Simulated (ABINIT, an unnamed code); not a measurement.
# A GW chain in ABINIT: ZrSe2 (P-3m1), part 2 of 3

How does a plane-wave GW calculation on ZrSe2 (P-3m1) run from the first input to the gap?

ABINIT 10.8.3; PBE and many-body steps on it, plane waves. Known limits of the many-body steps: not at the basis limit; mesh may overstate the screening; no spin-orbit coupling; coarse k mesh.

So far. Step 2 (Ground state): The gap is indirect, with the least direct gap 0.83 eV higher.

**3. Bands along the symmetry lines**

Level of this step: DFT, PBE, plane waves, norm-conserving pseudopotentials (ABINIT).

The cheap functional maps the bands first; the places of the edges decide which points the dearer methods must see.

The input, run.abi:

```
acell 3*1.0 Angstrom
rprim 
  3.765999999623 0.000000000087 0.000000000000
  -1.882999999887 3.261451670282 0.000000000000
  0.000000000000 0.000000000000 6.150000000000
ntypat 2
znucl 40 34
natom 3
typat 1 2 2
xred 
  -0.000000000000 -0.000000000000 0.000000000000
  0.666666666667 0.333333333333 0.741954167904
  0.333333333333 0.666666666667 0.258045832096
pp_dirpath "pseudos"
pseudos "Zr.upf, Se.upf"
ecut 48
iscf -2
irdden 1
kptopt 0
nkpt 75
kpt 
  0.00000000 0.00000000 0.00000000
  0.06250000 0.00000000 0.00000000
  0.12500000 0.00000000 0.00000000
  0.18750000 0.00000000 0.00000000
  0.25000000 0.00000000 0.00000000
  0.31250000 0.00000000 0.00000000
  0.37500000 0.00000000 0.00000000
  0.43750000 0.00000000 0.00000000
  0.50000000 0.00000000 0.00000000
  0.47916667 0.04166667 0.00000000
  0.45833333 0.08333333 0.00000000
  0.43750000 0.12500000 0.00000000
  0.41666666 0.16666666 0.00000000
  0.39583333 0.20833333 0.00000000
  0.37500000 0.25000000 0.00000000
  0.35416666 0.29166666 0.00000000
  0.33333333 0.33333333 0.00000000
  0.29166666 0.29166666 0.00000000
  0.25000000 0.25000000 0.00000000
  0.20833333 0.20833333 0.00000000
  0.16666666 0.16666666 0.00000000
  0.12500000 0.12500000 0.00000000
  0.08333333 0.08333333 0.00000000
  0.04166667 0.04166667 0.00000000
  0.00000000 0.00000000 0.00000000
  0.00000000 0.00000000 0.06250000
  0.00000000 0.00000000 0.12500000
  0.00000000 0.00000000 0.18750000
  0.00000000 0.00000000 0.25000000
  0.00000000 0.00000000 0.31250000
  0.00000000 0.00000000 0.37500000
  0.00000000 0.00000000 0.43750000
  0.00000000 0.00000000 0.50000000
  0.06250000 0.00000000 0.50000000
  0.12500000 0.00000000 0.50000000
  0.18750000 0.00000000 0.50000000
  0.25000000 0.00000000 0.50000000
  0.31250000 0.00000000 0.50000000
  0.37500000 0.00000000 0.50000000
  0.43750000 0.00000000 0.50000000
  0.50000000 0.00000000 0.50000000
  0.47916667 0.04166667 0.50000000
  0.45833333 0.08333333 0.50000000
  0.43750000 0.12500000 0.50000000
  0.41666666 0.16666666 0.50000000
  0.39583333 0.20833333 0.50000000
  0.37500000 0.25000000 0.50000000
  0.35416666 0.29166666 0.50000000
  0.33333333 0.33333333 0.50000000
  0.29166666 0.29166666 0.50000000
  0.25000000 0.25000000 0.50000000
  0.20833333 0.20833333 0.50000000
  0.16666666 0.16666666 0.50000000
  0.12500000 0.12500000 0.50000000
  0.08333333 0.08333333 0.50000000
  0.04166667 0.04166667 0.50000000
  0.00000000 0.00000000 0.50000000
  0.50000000 0.00000000 0.50000000
  0.50000000 0.00000000 0.43750000
  0.50000000 0.00000000 0.37500000
  0.50000000 0.00000000 0.31250000
  0.50000000 0.00000000 0.25000000
  0.50000000 0.00000000 0.18750000
  0.50000000 0.00000000 0.12500000
  0.50000000 0.00000000 0.06250000
  0.50000000 -0.00000000 0.00000000
  0.33333333 0.33333333 0.50000000
  0.33333333 0.33333333 0.43750000
  0.33333333 0.33333333 0.37500000
  0.33333333 0.33333333 0.31250000
  0.33333333 0.33333333 0.25000000
  0.33333333 0.33333333 0.18750000
  0.33333333 0.33333333 0.12500000
  0.33333333 0.33333333 0.06250000
  0.33333333 0.33333333 0.00000000
istwfk *1
nband 37
nbdbuf 2
tolwfr 1e-08
nstep 40
prtwf 0
prtvol 0
indata_prefix "in"
outdata_prefix "out"
tmpdata_prefix "tmp"
```

Started as:

```sh
$ OMP_NUM_THREADS=1 mpirun -n 8 abinit run.abi > log
```

Numbers of over 12 decimals in the logs are rounded to 6 here.

The program printed:

```text
.Version 10.8.3 of ABINIT. v10.8.2 released Aug 2026.

 Symmetries : space group P-3 m 1 (#164); Bravais hP (primitive hexag.)
[... echo of the input left out ...]
== DATASET  1 ==================================================================
-   mpi_nproc: 8, omp_nthreads: 1 (-1 if OMP is not activated)

--- !DatasetInfo
iteration_state: {dtset: 1, }
dimensions: {natom: 3, nkpt: 75, mband: 37, nsppol: 1, nspinor: 1, nspden: 1, mpw: 8126, }
cutoff_energies: {ecut:  48.0, pawecutdg:  -1.0, }
electrons: {nelect:   6.00000000E+01, charge:   0.00000000E+00, occopt:   1.00000000E+00, tsmear:   1.00000000E-02, }

 Real(R)+Recip(G) space primitive vectors, cartesian coordinates (Bohr,Bohr^-1):
 R(1)=  7.1167086  0.0000000  0.0000000  G(1)=  0.1405144  0.0811260  0.0000000
 R(2)= -3.5583543  6.1632504  0.0000000  G(2)=  0.0000000  0.1622520  0.0000000
 R(3)=  0.0000000  0.0000000 11.6218157  G(3)=  0.0000000  0.0000000  0.0860451
 Unit cell volume ucvol=  5.0975674E+02 bohr^3
 Angles (23,13,12)=  9.00000000E+01  9.00000000E+01  1.20000000E+02 degrees

 getcut: wavevector=  0.0000  0.0000  0.0000  ngfft=  48  48  75
         ecut(hartree)=     48.000   => boxcut(ratio)=   2.04161

--- Pseudopotential description ------------------------------------------------
- Zr Generated using ONCVPSP code by D. R. Hamann
- 40.00000  12.00000  171031                  znucl, zion, pspdat
12 -101130 2 -1 1622                          pspcod,pspxc,lmax,lloc,mmax
     nproj     2     2     2
  pspatm : epsatm=   18.79874225
         --- l  ekb(1:nproj) -->
             0   10.621766    0.898805
             1    5.849837    0.750341
             2    1.531478    0.503023
 pspatm: atomic psp has been read  and splines computed

- Se Generated using ONCVPSP code by D. R. Hamann
- 34.00000  24.00000  171031                  znucl, zion, pspdat
12 -101130 2 -1 1214                          pspcod,pspxc,lmax,lloc,mmax
     nproj     2     2     2
  pspatm : epsatm=   25.39064422
         --- l  ekb(1:nproj) -->
[...]
pspatm: atomic psp has been read  and splines computed

--------------------------------------------------------------------------------

================================================================================
 prteigrs : about to open file out_EIG
 Non-SCF case, kpt    1 (  0.00000  0.00000  0.00000), residuals and eigenvalues=
  5.43E-09  2.17E-09  7.51E-09  1.82E-09  2.26E-09  2.73E-09  2.17E-09  5.21E-09
  8.84E-09  6.71E-09  4.98E-09  4.60E-09  5.17E-09  2.71E-09  3.51E-09  3.05E-09
  2.28E-09  4.87E-09  6.27E-09  1.12E-09  4.64E-09  6.98E-09  3.52E-09  9.08E-09
[...]
3.34E-09  5.65E-09  4.84E-09  2.52E-09  7.61E-09
 -7.3896E+00 -7.3896E+00 -5.1655E+00 -5.1655E+00 -5.1653E+00 -5.1653E+00
 -5.1653E+00 -5.1653E+00 -1.5900E+00 -1.4970E+00 -1.4970E+00 -1.4970E+00
 -1.4970E+00 -1.4968E+00 -1.4968E+00 -1.4966E+00 -1.4966E+00 -1.4966E+00
[...]
4.5673E-01
[...]
Non-SCF case, kpt   74 (  0.33333  0.33333  0.06250), residuals and eigenvalues=
[...]
5.5515E-01
 Non-SCF case, kpt   75 (  0.33333  0.33333  0.00000), residuals and eigenvalues=
[...]
8.9117E-02  9.6399E-02  9.6399E-02  1.4202E-01  1.4202E-01  1.6396E-01
  2.9505E-01  3.2476E-01  3.2476E-01  3.7694E-01  3.7694E-01  4.6261E-01
  5.5694E-01

--- !ResultsGS
iteration_state: {dtset: 1, }
comment   : Summary of ground state results
lattice_vectors:
- [  7.1167086,   0.0000000,   0.0000000, ]
- [ -3.5583543,   6.1632504,   0.0000000, ]
- [  0.0000000,   0.0000000,  11.6218157, ]
lattice_lengths: [   7.11671,    7.11671,   11.62182, ]
lattice_angles: [ 90.000,  90.000, 120.000, ] # degrees, (23, 13, 12)
lattice_volume:   5.0975674E+02
convergence: {deltae:  0.000E+00, res2:  0.000E+00, residm:  9.999E-09, diffor:  0.000E+00, }
etotal    :  -7.27292537E+02
entropy   :   0.00000000E+00
fermie    :   2.30515940E-01
cartesian_stress_tensor: null
pressure_GPa: null
xred      :
- [  0.0000E+00,   0.0000E+00,   0.0000E+00, Zr]
- [  6.6667E-01,   3.3333E-01,   7.4195E-01, Se]
- [  3.3333E-01,   6.6667E-01,   2.5805E-01, Se]
cartesian_forces: null
force_length_stats: {min: null, max: null, mean: null, }

 Integrated electronic density in atomic spheres:
 ------------------------------------------------
 Atom  Sphere_radius  Integrated_density
[...]
================================================================================

 ----iterations are completed or convergence reached----

 Mean square residual over all n,k,spin=   44.380E-10; max=  99.989E-10
 reduced coordinates (array xred) for    3 atoms
[...]
0.666666666667      0.333333333333      0.741954167904
       0.333333333333      0.666666666667      0.258045832096

 cartesian coordinates (angstrom) at end:
    1      0.000000     0.000000     0.000000
    2      1.883000     1.087151     4.563018
    3     -5.033e-11     2.174301     1.586982
 length scales=  1.889726125908  1.889726125908  1.889726125908 bohr
              =  1.000000000000  1.000000000000  1.000000000000 angstroms
 prteigrs : about to open file out_EIG
 Eigenvalues (hartree) for nkpt=  75  k points:
 kpt#   1, nband= 37, wtk=  1.00000, kpt=  0.0000  0.0000  0.0000 (reduced coord)
[...]
kpt#   2, nband= 37, wtk=  1.00000, kpt=  0.0625  0.0000  0.0000 (reduced coord)
[...]
kpt#   3, nband= 37, wtk=  1.00000, kpt=  0.1250  0.0000  0.0000 (reduced coord)
[...]
kpt#  74, nband= 37, wtk=  1.00000, kpt=  0.3333  0.3333  0.0625 (reduced coord)
[...]
0.32386    0.37824    0.37824    0.46410    0.55515
 kpt#  75, nband= 37, wtk=  1.00000, kpt=  0.3333  0.3333  0.0000 (reduced coord)
[...]
-1.49659   -1.49659   -1.49658   -0.78398   -0.78398   -0.78143   -0.21320   -0.21320
   0.08912    0.09640    0.09640    0.14202    0.14202    0.16396    0.29505    0.32476
   0.32476    0.37694    0.37694    0.46261    0.55694

== END DATASET(S) ==============================================================
================================================================================

 -outvars: echo values of variables after computation  --------
            nband          37
             nkpt          75
          spgroup         164
 [... the other variables as echoed above ...]

 Calculation completed.
```

Numbers from this step:

```yaml
gap: 0.1937 eV
k_of_the_valence_top: 0, 0, 0
k_of_the_conduction_bottom: 0.5, 0, 0.5
least_direct_gap: 1.023 eV
```

The gap is 0.194 eV, as in the run before at this level.

The electronic bands at the labelled points (eV, zero at the top of the highest filled band):

```csv
point,band 27,band 28,band 29,band 30,band 31,band 32,band 33,band 34
Γ,-2.66,-0.03,-0.03,0.00,1.02,1.02,1.38,4.13
halfway,-2.78,-2.45,-1.12,-0.77,0.75,2.07,2.19,4.24
M,-2.80,-2.49,-2.30,-1.39,0.41,2.54,2.93,4.72
halfway,-2.63,-2.51,-2.49,-1.89,1.29,2.51,2.69,4.13
K,-3.65,-2.41,-2.41,-1.81,1.76,2.56,2.56,3.98
halfway,-3.14,-2.39,-1.89,-0.84,1.17,1.92,2.55,3.61
Γ,-2.66,-0.03,-0.03,0.00,1.02,1.02,1.38,4.13
halfway,-2.63,-1.11,-0.14,-0.14,1.01,1.01,1.72,4.35
A,-2.60,-2.28,-0.24,-0.24,0.99,0.99,1.83,4.59
halfway,-2.49,-2.31,-1.15,-1.07,0.73,2.16,2.61,3.66
L,-2.70,-2.65,-1.01,-1.00,0.19,2.54,2.91,4.31
halfway,-2.69,-2.64,-1.98,-1.42,0.93,2.46,2.59,4.13
H,-3.38,-2.54,-2.10,-2.10,1.81,2.08,2.08,4.89
halfway,-2.55,-2.02,-1.90,-1.13,1.40,1.56,2.85,3.84
A,-2.60,-2.28,-0.24,-0.24,0.99,0.99,1.83,4.59
jump to L,-2.70,-2.65,-1.01,-1.00,0.19,2.54,2.91,4.31
halfway,-2.64,-2.61,-1.63,-1.19,0.35,2.54,2.92,4.62
M,-2.80,-2.49,-2.30,-1.39,0.41,2.54,2.93,4.72
jump to H,-3.38,-2.54,-2.10,-2.10,1.81,2.08,2.08,4.89
halfway,-3.67,-2.25,-2.25,-2.13,1.78,2.29,2.29,4.42
K,-3.65,-2.41,-2.41,-1.81,1.76,2.56,2.56,3.98
```

**4. Empty states on the mesh, 3×3×2 mesh, 565 bands**

The sums over transitions need many empty states on a uniform mesh; this step solves for them.

The input, run.abi:

```
acell 3*1.0 Angstrom
rprim 
  3.765999999623 0.000000000087 0.000000000000
  -1.882999999887 3.261451670282 0.000000000000
  0.000000000000 0.000000000000 6.150000000000
ntypat 2
znucl 40 34
natom 3
typat 1 2 2
xred 
  -0.000000000000 -0.000000000000 0.000000000000
  0.666666666667 0.333333333333 0.741954167904
  0.333333333333 0.666666666667 0.258045832096
pp_dirpath "pseudos"
pseudos "Zr.upf, Se.upf"
ecut 48
ngkpt 3 3 2
nshiftk 1
shiftk 0 0 0
kptopt 1
chksymbreak 0
iscf -2
irdden 1
istwfk *1
nband 565
nbdbuf 50
tolwfr 1e-09
nstep 60
prtvol 0
indata_prefix "in"
outdata_prefix "out"
tmpdata_prefix "tmp"
```

The program printed:

```text
.Version 10.8.3 of ABINIT. v10.8.2 released Aug 2026.

 Symmetries : space group P-3 m 1 (#164); Bravais hP (primitive hexag.)
[... echo of the input left out ...]
== DATASET  1 ==================================================================
-   mpi_nproc: 8, omp_nthreads: 1 (-1 if OMP is not activated)
-    --> not optimal distribution: autoparal keyword recommended in input file <--

--- !DatasetInfo
iteration_state: {dtset: 1, }
dimensions: {natom: 3, nkpt: 6, mband: 565, nsppol: 1, nspinor: 1, nspden: 1, mpw: 8104, }
cutoff_energies: {ecut:  48.0, pawecutdg:  -1.0, }
electrons: {nelect:   6.00000000E+01, charge:   0.00000000E+00, occopt:   1.00000000E+00, tsmear:   1.00000000E-02, }

 Real(R)+Recip(G) space primitive vectors, cartesian coordinates (Bohr,Bohr^-1):
 R(1)=  7.1167086  0.0000000  0.0000000  G(1)=  0.1405144  0.0811260  0.0000000
 R(2)= -3.5583543  6.1632504  0.0000000  G(2)=  0.0000000  0.1622520  0.0000000
 R(3)=  0.0000000  0.0000000 11.6218157  G(3)=  0.0000000  0.0000000  0.0860451
 Unit cell volume ucvol=  5.0975674E+02 bohr^3
 Angles (23,13,12)=  9.00000000E+01  9.00000000E+01  1.20000000E+02 degrees

 getcut: wavevector=  0.0000  0.0000  0.0000  ngfft=  48  48  75
         ecut(hartree)=     48.000   => boxcut(ratio)=   2.04161

--- Pseudopotential description ------------------------------------------------
- Zr Generated using ONCVPSP code by D. R. Hamann
- 40.00000  12.00000  171031                  znucl, zion, pspdat
12 -101130 2 -1 1622                          pspcod,pspxc,lmax,lloc,mmax
     nproj     2     2     2
  pspatm : epsatm=   18.79874225
         --- l  ekb(1:nproj) -->
             0   10.621766    0.898805
             1    5.849837    0.750341
             2    1.531478    0.503023
 pspatm: atomic psp has been read  and splines computed

- Se Generated using ONCVPSP code by D. R. Hamann
- 34.00000  24.00000  171031                  znucl, zion, pspdat
12 -101130 2 -1 1214                          pspcod,pspxc,lmax,lloc,mmax
     nproj     2     2     2
  pspatm : epsatm=   25.39064422
         --- l  ekb(1:nproj) -->
[...]
pspatm: atomic psp has been read  and splines computed

--------------------------------------------------------------------------------

================================================================================
 prteigrs : about to open file out_EIG
 Non-SCF case, kpt    1 (  0.00000  0.00000  0.00000), residuals and eigenvalues=
  1.06E-10  8.09E-11  5.17E-10  3.43E-10  3.14E-10  1.14E-10  2.51E-10  1.82E-10
  2.95E-10  3.43E-11  5.13E-11  5.79E-10  9.69E-10  6.44E-10  6.11E-11  1.57E-10
  6.51E-10  3.54E-10  1.15E-10  3.07E-11  5.47E-11  8.38E-11  5.91E-10  1.57E-10
[...]
5.79E-05  3.80E-04  1.97E-04  1.74E-04  4.28E-03
 -7.3896E+00 -7.3896E+00 -5.1655E+00 -5.1655E+00 -5.1653E+00 -5.1653E+00
 -5.1653E+00 -5.1653E+00 -1.5900E+00 -1.4970E+00 -1.4970E+00 -1.4970E+00
 -1.4970E+00 -1.4968E+00 -1.4968E+00 -1.4966E+00 -1.4966E+00 -1.4966E+00
[...]
7.4086E+00  7.4179E+00  7.4179E+00  7.4485E+00  7.4659E+00  7.4710E+00
  7.4712E+00  7.4729E+00  7.4860E+00  7.4864E+00  7.5333E+00  7.5403E+00
  7.5485E+00
 prteigrs : prtvol=0 or 1, do not print more k-points.

--- !ResultsGS
iteration_state: {dtset: 1, }
comment   : Summary of ground state results
lattice_vectors:
- [  7.1167086,   0.0000000,   0.0000000, ]
- [ -3.5583543,   6.1632504,   0.0000000, ]
- [  0.0000000,   0.0000000,  11.6218157, ]
lattice_lengths: [   7.11671,    7.11671,   11.62182, ]
lattice_angles: [ 90.000,  90.000, 120.000, ] # degrees, (23, 13, 12)
lattice_volume:   5.0975674E+02
convergence: {deltae:  0.000E+00, res2:  0.000E+00, residm:  9.934E-10, diffor:  0.000E+00, }
etotal    :  -7.27292537E+02
entropy   :   0.00000000E+00
fermie    :   2.30515940E-01
cartesian_stress_tensor: null
pressure_GPa: null
xred      :
- [  0.0000E+00,   0.0000E+00,   0.0000E+00, Zr]
- [  6.6667E-01,   3.3333E-01,   7.4195E-01, Se]
- [  3.3333E-01,   6.6667E-01,   2.5805E-01, Se]
cartesian_forces: null
force_length_stats: {min: null, max: null, mean: null, }

 Integrated electronic density in atomic spheres:
 ------------------------------------------------
 Atom  Sphere_radius  Integrated_density
[...]
================================================================================

 ----iterations are completed or convergence reached----

 Mean square residual over all n,k,spin=   34.990E-11; max=  99.339E-11
 reduced coordinates (array xred) for    3 atoms
[...]
0.666666666667      0.333333333333      0.741954167904
       0.333333333333      0.666666666667      0.258045832096

 cartesian coordinates (angstrom) at end:
    1      0.000000     0.000000     0.000000
    2      1.883000     1.087151     4.563018
    3     -5.033e-11     2.174301     1.586982
 length scales=  1.889726125908  1.889726125908  1.889726125908 bohr
              =  1.000000000000  1.000000000000  1.000000000000 angstroms
 prteigrs : about to open file out_EIG
 Eigenvalues (hartree) for nkpt=   6  k points:
 kpt#   1, nband=565, wtk=  0.05556, kpt=  0.0000  0.0000  0.0000 (reduced coord)
[...]
7.38575    7.39253    7.39253    7.39898    7.39898    7.40326    7.40326    7.40848
   7.40858    7.41793    7.41793    7.44854    7.46588    7.47097    7.47118    7.47290
   7.48603    7.48636    7.53331    7.54034    7.54852
 prteigrs : prtvol=0 or 1, do not print more k-points.

== END DATASET(S) ==============================================================
================================================================================

 -outvars: echo values of variables after computation  --------
            nband         565
             nkpt           6
          spgroup         164
 [... the other variables as echoed above ...]

 Calculation completed.
```

Numbers from this step:

| Quantity | Value |
| --- | --- |
| gap | 0.4748 eV |
| k of the valence top | 0, 0, 0 |
| k of the conduction bottom | 0.3333, 0, 0.5 |
| least direct gap | 1.023 eV |
| k points computed | 6 |
| lowest point of the top converged band, above the valence top | 186.9281 eV |

On this mesh the gap is 0.475 eV. The earlier step found 0.194 eV, so this mesh misses an edge.

(Continued in part 3 of 3.)

[Paths, hosts, dates, memory and timing lines, banners, echoed tables and standing remarks are left out of the program output.]

[Logs are printed without paths, hosts, clocks, repeated set-up lines and the standing remarks that a program may print on its own settings, such as how far it seeks lower states.]

[Runs of the session that timed out or met a known fault of the program may be left out.]

[Hosts, paths, dates, database ids (printed as entryN), source tags and the programs' standing remarks are cut or masked in the printed files.]

[G0W0 gaps are taken among the corrected bands and points alone; a level outside them can change the order at an edge.]

[Where the unnamed code stands beside ABINIT at settings called matched, ABINIT's density can come from a denser mesh and the files from another edition; pairs whose starting gaps differed by over 0.03 eV were left out, so agreement reads better than it is.]
